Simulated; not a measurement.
## ZnAu (Pm-3m): heat capacity C_V against temperature, fitted and tested on a withheld row

System: ZnAu (Pm-3m), 1 Zn and 1 Au in the cell. Cell as run: a = 3.128, b = 3.128, c = 3.128 Å, angles 90.0, 90.0, 90.0°, 2 atoms. From the study “ZnAu (Pm-3m): phonons and vibrational spectra”.

Method: DFT PBEsol, scalar-relativistic, plane waves, PAW. Settings shared by all rows: cutoff 420 eV, 16×16×16 k-mesh, 4×4×4 q-mesh, Methfessel-Paxton occupations, smearing width 0.2 eV. The program's warnings: vibrations at or below zero. The phonon runs are without spin polarisation, although the cell has an odd electron count. Spin-orbit coupling is left out, which can matter for the heavy elements here. These are harmonic frequencies at zero temperature: anharmonic shifts, linewidths and thermal expansion are left out.

Harmonic thermodynamic functions per atom, from the density of states. Interpolated from a 4×4×4 q mesh.

Computed values, one withheld:

```csv
temperature (K),heat capacity C_V (J/mol-atom/K)
0,0.00
50,13.35
100,20.32
200,23.59
300,24.32
400,24.59
500,?
600,24.78
700,24.82
800,24.85
900,24.87
1000,24.88
```

Q: Choose a law, fit it, and give the withheld heat capacity C_V (temperature = 500 K).

**Law.** At high temperature the harmonic heat capacity approaches 3R as C_V = 3R (1 − Θ²/20T² + b/T⁴), a parabola in 1/T², with Θ the second-moment Debye temperature. Only rows above 0.85 × 3R are used. In symbols, C_V = c0 + c1 w + c2 w², w = 10⁴/T², with heat capacity C_V in J/mol-atom/K.

**Fit.** Least squares on 8 rows gives c0 = 24.9376, c1 = -5.6728 and c2 = 1.127.

```csv
temperature (K),w,computed,fit,computed − fit
200,0.25,23.59,23.590,0.000
300,0.11111,24.32,24.321,-0.001
400,0.0625,24.59,24.587,0.003
600,0.027778,24.78,24.781,-0.001
700,0.020408,24.82,24.822,-0.002
800,0.015625,24.85,24.849,0.001
900,0.012346,24.87,24.868,0.002
1000,0.01,24.88,24.881,-0.001
```

The intercept, 24.94, stands against 3R = 24.94 J/(mol K). From the linear term, Θ = √(−20 × 10⁴ c1 / c0) = 213 K.

**Prediction.** At temperature = 500 K, w = 0.04, so the law predicts 24.712 J/mol-atom/K. The computed value is 24.71 J/mol-atom/K, within one unit of its last digit of the prediction. The row lies between fitted rows, so this is an interpolation. The miss is of the size of the rounding of the printed values.

The run (DFPT phonons, PBEsol, ZnAu, 2 atoms, k-mesh 16×16×16, cutoff 420 eV, q-mesh 4×4×4) took 8.8 min on 4 threads of Arm Neoverse V2, shared host.

[Logs are printed without paths, hosts, clocks, repeated set-up lines and the standing remarks that a program may print on its own settings, such as how far it seeks lower states.]

[Hosts, paths, dates, database ids (printed as entryN), source tags and the programs' standing remarks are cut or masked in the printed files.]
